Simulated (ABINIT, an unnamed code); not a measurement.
# A GW chain in ABINIT: H4C (I-43m), part 3 of 3

Wanted: ground state, empty states, screening and self-energy for H4C (I-43m).

ABINIT 10.8.3.22 (patched build); LDA and many-body steps on it, plane waves. Known limits of the many-body steps: not at the basis limit.

So far. Step 3 (Bands along the symmetry lines): The gap is 7.292 eV, as in the run before at this level. Step 4 (Empty states on the mesh, 4×4×4 mesh, 113 bands): On this mesh the gap is 7.292 eV.

## 5. Screening, 4×4×4 mesh, 103 bands, screening to 176.9 eV

The RPA dielectric matrix is built and inverted for each q.

This step: RPA screening on LDA, plane waves, norm-conserving pseudopotentials.

Input file run.abi:

```
acell 3*1.0 Angstrom
rprim 
  -2.478924680900 2.478924680900 2.478924680900
  2.478924680900 -2.478924680900 2.478924680900
  2.478924680900 2.478924680900 -2.478924680900
ntypat 2
znucl 1 6
natom 5
typat 1 1 1 1 2
xred 
  0.000000000000 0.000000000000 0.746312870000
  0.746312870000 0.000000000000 0.000000000000
  0.000000000000 0.746312870000 0.000000000000
  0.253687130000 0.253687130000 0.253687130000
  0.000000000000 0.000000000000 0.000000000000
pp_dirpath "pseudos"
pseudos "H.upf, C.upf"
ecut 37
ngkpt 4 4 4
nshiftk 1
shiftk 0 0 0
kptopt 1
chksymbreak 0
istwfk *1
occopt 1
irdwfk 1
optdriver 3
nband 103
ecuteps 6.5
inclvkb 2
awtr 1
symchi 1
indata_prefix "in"
outdata_prefix "out"
tmpdata_prefix "tmp"
```

Run with:

```sh
$ abinit run.abi > log
```

Numbers of over 12 decimals in the logs are rounded to 6 here.

The log of the run:

```text
.Version 10.8.3.22 of ABINIT. v10.8.2 released Aug 2026.

 Symmetries : space group I-4 3 m (#217); Bravais cI (body-center cubic)
[... echo of the input left out ...]
== DATASET  1 ==================================================================
-   mpi_nproc: 1, omp_nthreads: -1 (-1 if OMP is not activated)

--- !DatasetInfo
iteration_state: {dtset: 1, }
dimensions: {natom: 5, nkpt: 8, mband: 103, nsppol: 1, nspinor: 1, nspden: 1, mpw: 4434, }
cutoff_energies: {ecut:  37.0, pawecutdg:  -1.0, }
electrons: {nelect:   8.00000000E+00, charge:   0.00000000E+00, occopt:   1.00000000E+00, tsmear:   1.00000000E-02, }

 SCREENING: Calculation of the susceptibility and dielectric matrices

 Based on a program developped by R.W. Godby, V. Olevano, G. Onida, and L. Reining.
 Incorporated in ABINIT by V. Olevano, G.-M. Rignanese, and M. Torrent.
.Using double precision arithmetic ; gwpc =  8

[... cell and pseudopotentials left out ...]
--------------------------------------------------------------------------------

 ==== K-mesh for the wavefunctions ====
 Number of points in the irreducible wedge :     8
[... list of points left out ...]
 Together with 24 symmetry operations and time-reversal symmetry
 yields    64 points in the full Brillouin Zone.

 ==== Q-mesh for the screening function ====
 Number of points in the irreducible wedge :     8
[... list of points left out ...]
 Together with 24 symmetry operations and time-reversal symmetry
 yields    64 points in the full Brillouin Zone.

 setmesh: FFT mesh size selected  =    25x   25x   25
          total number of points  =        15625

 vcoul_init : cutoff-mode = AUXILIARY_FUNCTION
 q-points for optical limit:   1
     1)      0.000010    0.000020    0.000030

- screening: taking advantage of time-reversal symmetry
- Maximum band index for partially occupied states nbvw = 4
- Remaining bands to be divided among processors   nbcw = 99
- Number of bands treated by each node ~99

 Number of electrons calculated from density =    8.0000; Expected =    8.0000
 average of density, n =  0.019456
 r_s =    2.3065
 omega_plasma =   13.4548 [eV]

 calculating chi0 at frequencies [eV] :
  1    0.000000E+00    0.000000E+00
  2    0.000000E+00    1.345480E+01

--------------------------------------------------------------------------------
  q-point number  1        q = ( 0.000000, 0.000000, 0.000000) [r.l.u.]
--------------------------------------------------------------------------------
[... chi0 elements left out ...]
 For q-point:  0.000010 0.000020 0.000030
  dielectric constant =   1.6056
  dielectric constant without local fields =   1.8170

  Average fulfillment of the sum rule on Im[epsilon] for q-point    1 :     83.38  [%]
[... wings left out ...]
  q-point number  2        q = ( 0.250000, 0.000000, 0.000000) [r.l.u.]
--------------------------------------------------------------------------------
[... chi0 elements left out ...]
  Average fulfillment of the sum rule on Im[epsilon] for q-point    2 :     91.37  [%]

 [... 6 further q-points ...]
```

This step gave:

```yaml
eps_infinity_with_local_fields_on_this_mesh_along_the_program_s_q_direction: 1.606
the_same_without_local_fields: 1.817
plasma_frequency: 13.45 eV
plane_waves_in_the_screening_matrix: 321
```

Local fields lower ε∞ by 12 %.

## 6. Self-energy, 4×4×4 mesh, 103 bands, screening to 176.9 eV

The self-energy is evaluated for the states that the input lists, and the levels follow from it, in one-shot runs by the linearised quasiparticle equation.

This step: G0W0 on LDA, plane waves, norm-conserving pseudopotentials.

run.abi, as its differences from that of step 5:

```diff
@@ -26,8 +26,15 @@
 irdwfk 1
-optdriver 3
+optdriver 4
 nband 103
+gwcalctyp 0
+ecutsigx 37
+symsigma 1
+nkptgw 1
+kptgw 
+  0.0000000000 0.0000000000 0.0000000000
+bdgw 
+  2 8
 ecuteps 6.5
-inclvkb 2
-awtr 1
-symchi 1
+irdscr 1
+ppmodel 1
 indata_prefix "in"
```

Run with:

```sh
$ abinit run.abi > log
```

The log of the run:

```text
.Version 10.8.3.22 of ABINIT. v10.8.2 released Aug 2026.

 Symmetries : space group I-4 3 m (#217); Bravais cI (body-center cubic)
[... echo of the input left out ...]
== DATASET  1 ==================================================================
-   mpi_nproc: 1, omp_nthreads: -1 (-1 if OMP is not activated)

--- !DatasetInfo
iteration_state: {dtset: 1, }
dimensions: {natom: 5, nkpt: 8, mband: 103, nsppol: 1, nspinor: 1, nspden: 1, mpw: 4434, }
cutoff_energies: {ecut:  37.0, pawecutdg:  -1.0, }
electrons: {nelect:   8.00000000E+00, charge:   0.00000000E+00, occopt:   1.00000000E+00, tsmear:   1.00000000E-02, }

 SIGMA: Calculation of the GW corrections

 Based on a program developped by R.W. Godby, V. Olevano, G. Onida, and L. Reining.
 Incorporated in ABINIT by V. Olevano, G.-M. Rignanese, and M. Torrent.
.Using double precision arithmetic ; gwpc =  8

[... cell and pseudopotentials left out ...]
--------------------------------------------------------------------------------

 ==== K-mesh for the wavefunctions ====
 Number of points in the irreducible wedge :     8
[... list of points left out ...]
 Together with 24 symmetry operations and time-reversal symmetry
 yields    64 points in the full Brillouin Zone.

 ==== Q-mesh for screening function ====
 Number of points in the irreducible wedge :     8
[... list of points left out ...]
 Together with 24 symmetry operations and time-reversal symmetry
 yields    64 points in the full Brillouin Zone.

 vcoul_init : cutoff-mode = AUXILIARY_FUNCTION
 q-points for optical limit:   1
     1)      0.000010    0.000020    0.000030
 setmesh: FFT mesh size selected  =    40x   40x   40
          total number of points  =        64000

 Number of electrons calculated from density =    8.0000; Expected =    8.0000
 average of density, n =  0.019456
 r_s =    2.3065
 omega_plasma =   13.4548 [eV]

 === KS Band Gaps ===
  >>>> For spin  1
   Minimum direct gap =   7.2921 [eV], located at k-point      :   0.0000  0.0000  0.0000
   Fundamental gap    =   7.2921 [eV], Top of valence bands at :   0.0000  0.0000  0.0000
                                       Bottom of conduction at :   0.0000  0.0000  0.0000
 SIGMA fundamental parameters:
 PLASMON POLE MODEL  1
 number of plane-waves for SigmaX                 4417
 number of plane-waves for SigmaC and W            321
 number of plane-waves for wavefunctions          4417
 number of bands                                   103
 number of independent spin polarizations            1
 number of spinorial components                      1
 number of k-points in IBZ                           8
 number of q-points in IBZ                           8
 number of symmetry operations                      24
 number of k-points in BZ                           64
 number of q-points in BZ                           64
 number of frequencies for dSigma/dE                 9
 frequency step for dSigma/dE [eV]                0.25
 number of omega for Sigma on real axis              0
 max omega for Sigma on real axis  [eV]           0.00
 zcut for avoiding poles [eV]                     0.10

 EPSILON^-1 parameters (SCR file):
 dimension of the eps^-1 matrix on file            321
 dimension of the eps^-1 matrix used               321
 number of plane-waves for wavefunctions          4417
 number of bands                                   103
 number of q-points in IBZ                           8
 number of frequencies                               2
 number of real frequencies                          1
 number of imag frequencies                          1

 matrix elements of self-energy operator (all in [eV])

 Perturbative Calculation

--- !SelfEnergy_ee
iteration_state: {dtset: 1, }
kpoint     : [   0.000,    0.000,    0.000, ]
spin       : 1
KS_gap     :    7.292
QP_gap     :   11.848
Delta_QP_KS:    4.556
data: !SigmaeeData |
     Band     E0 <VxcDFT>   SigX SigC(E0)      Z dSigC/dE  Sig(E)    E-E0       E
        2  -6.945 -14.081 -19.228   1.700   0.838  -0.193 -16.970  -2.889  -9.834
        3  -6.945 -14.081 -19.228   1.700   0.838  -0.193 -16.970  -2.889  -9.834
        4  -6.945 -14.081 -19.228   1.700   0.838  -0.193 -16.970  -2.889  -9.834
        5   0.347  -6.506  -2.657  -1.990   0.897  -0.115  -4.839   1.667   2.015
        6   5.306  -8.475  -3.483  -2.333   0.885  -0.129  -6.121   2.353   7.659
        7   5.306  -8.475  -3.483  -2.333   0.885  -0.129  -6.121   2.353   7.659
        8   5.306  -8.475  -3.483  -2.333   0.885  -0.129  -6.121   2.353   7.659

== END DATASET(S) ==============================================================
================================================================================

 -outvars: echo values of variables after computation  --------
           etotal      0.0000000000E+00
            nband         103
             nkpt           8
          spgroup         217
 [... the other variables as echoed above ...]

 Calculation completed.
```

Numbers from this step:

```yaml
g0w0_gap_on_the_points_computed: 11.85 eV
starting_gap_on_the_mesh: 7.292 eV
k_of_the_valence_top: 0, 0, 0
k_of_the_conduction_bottom: 0, 0, 0
z_at_the_valence_top: 0.838
z_at_the_conduction_bottom: 0.897
least_direct_g0w0_gap_on_the_computed_points: 11.85 eV
```

The gap on the mesh goes from 7.29 eV to 11.85 eV, a correction of +4.56 eV.

Limits: finite bands, cutoff and mesh. v1 is the top filled band, c1 the lowest empty one. The levels before and after the correction (eV, zero at the valence-band top of each column):

|  | conduction bottom | valence top |
| --- | --- | --- |
| Kohn-Sham | 7.29 | 0.00 |
| G0W0 | 11.85 | 0.00 |

|  | level | energy (eV) |
| --- | --- | --- |
| Kohn-Sham | Γ v3-v1 | 0.000 |
| Kohn-Sham | Γ c1 | 7.292 |
| Kohn-Sham | Γ c2-c4 | 12.251 |
| G0W0 | Γ v3-v1 | 0.000 |
| G0W0 | Γ c1 | 11.849 |
| G0W0 | Γ c2-c4 | 17.493 |

## 8. Outcome

| Quantity | Value |
| --- | --- |
| LDA gap | 7.29 eV, direct |
| G0W0 gap on the mesh | 11.85 eV |
| GW settings | 4×4×4 mesh, 103 bands, screening to 176.9 eV, Godby-Needs plasmon pole |
| known limits | not at the basis limit |

**Reading.** G0W0 moves the gap on the mesh from 7.29 eV to 11.85 eV (+4.56 eV), with Z of 0.84 and 0.90 at the edges. Local fields lower the RPA ε∞ on this mesh from 1.82 to 1.61. Only 1 of the mesh's irreducible points was corrected, so a valley elsewhere could overtake. The dearest step here is «empty states on the mesh». Bands and cutoff are finite, so the gap is not at the basis limit. The miss can reach some tenths of an eV and take either sign; the mesh is an error of its own. In the G0W0 run levels were corrected at 1 k point alone, so a gap called «on the mesh» is the least over those, and an edge elsewhere would be missed.

[Paths, hosts, dates, memory and timing lines, banners, echoed tables and standing remarks are left out of the program output.]

[Logs are printed without paths, hosts, clocks, repeated set-up lines and the standing remarks that a program may print on its own settings, such as how far it seeks lower states.]

[Runs of the session that timed out or met a known fault of the program may be left out.]

[Hosts, paths, dates, database ids (printed as entryN), source tags and the programs' standing remarks are cut or masked in the printed files.]

[G0W0 gaps are taken among the corrected bands and points alone; a level outside them can change the order at an edge.]

[Where the unnamed code stands beside ABINIT at settings called matched, ABINIT's density can come from a denser mesh and the files from another edition; pairs whose starting gaps differed by over 0.03 eV were left out, so agreement reads better than it is.]
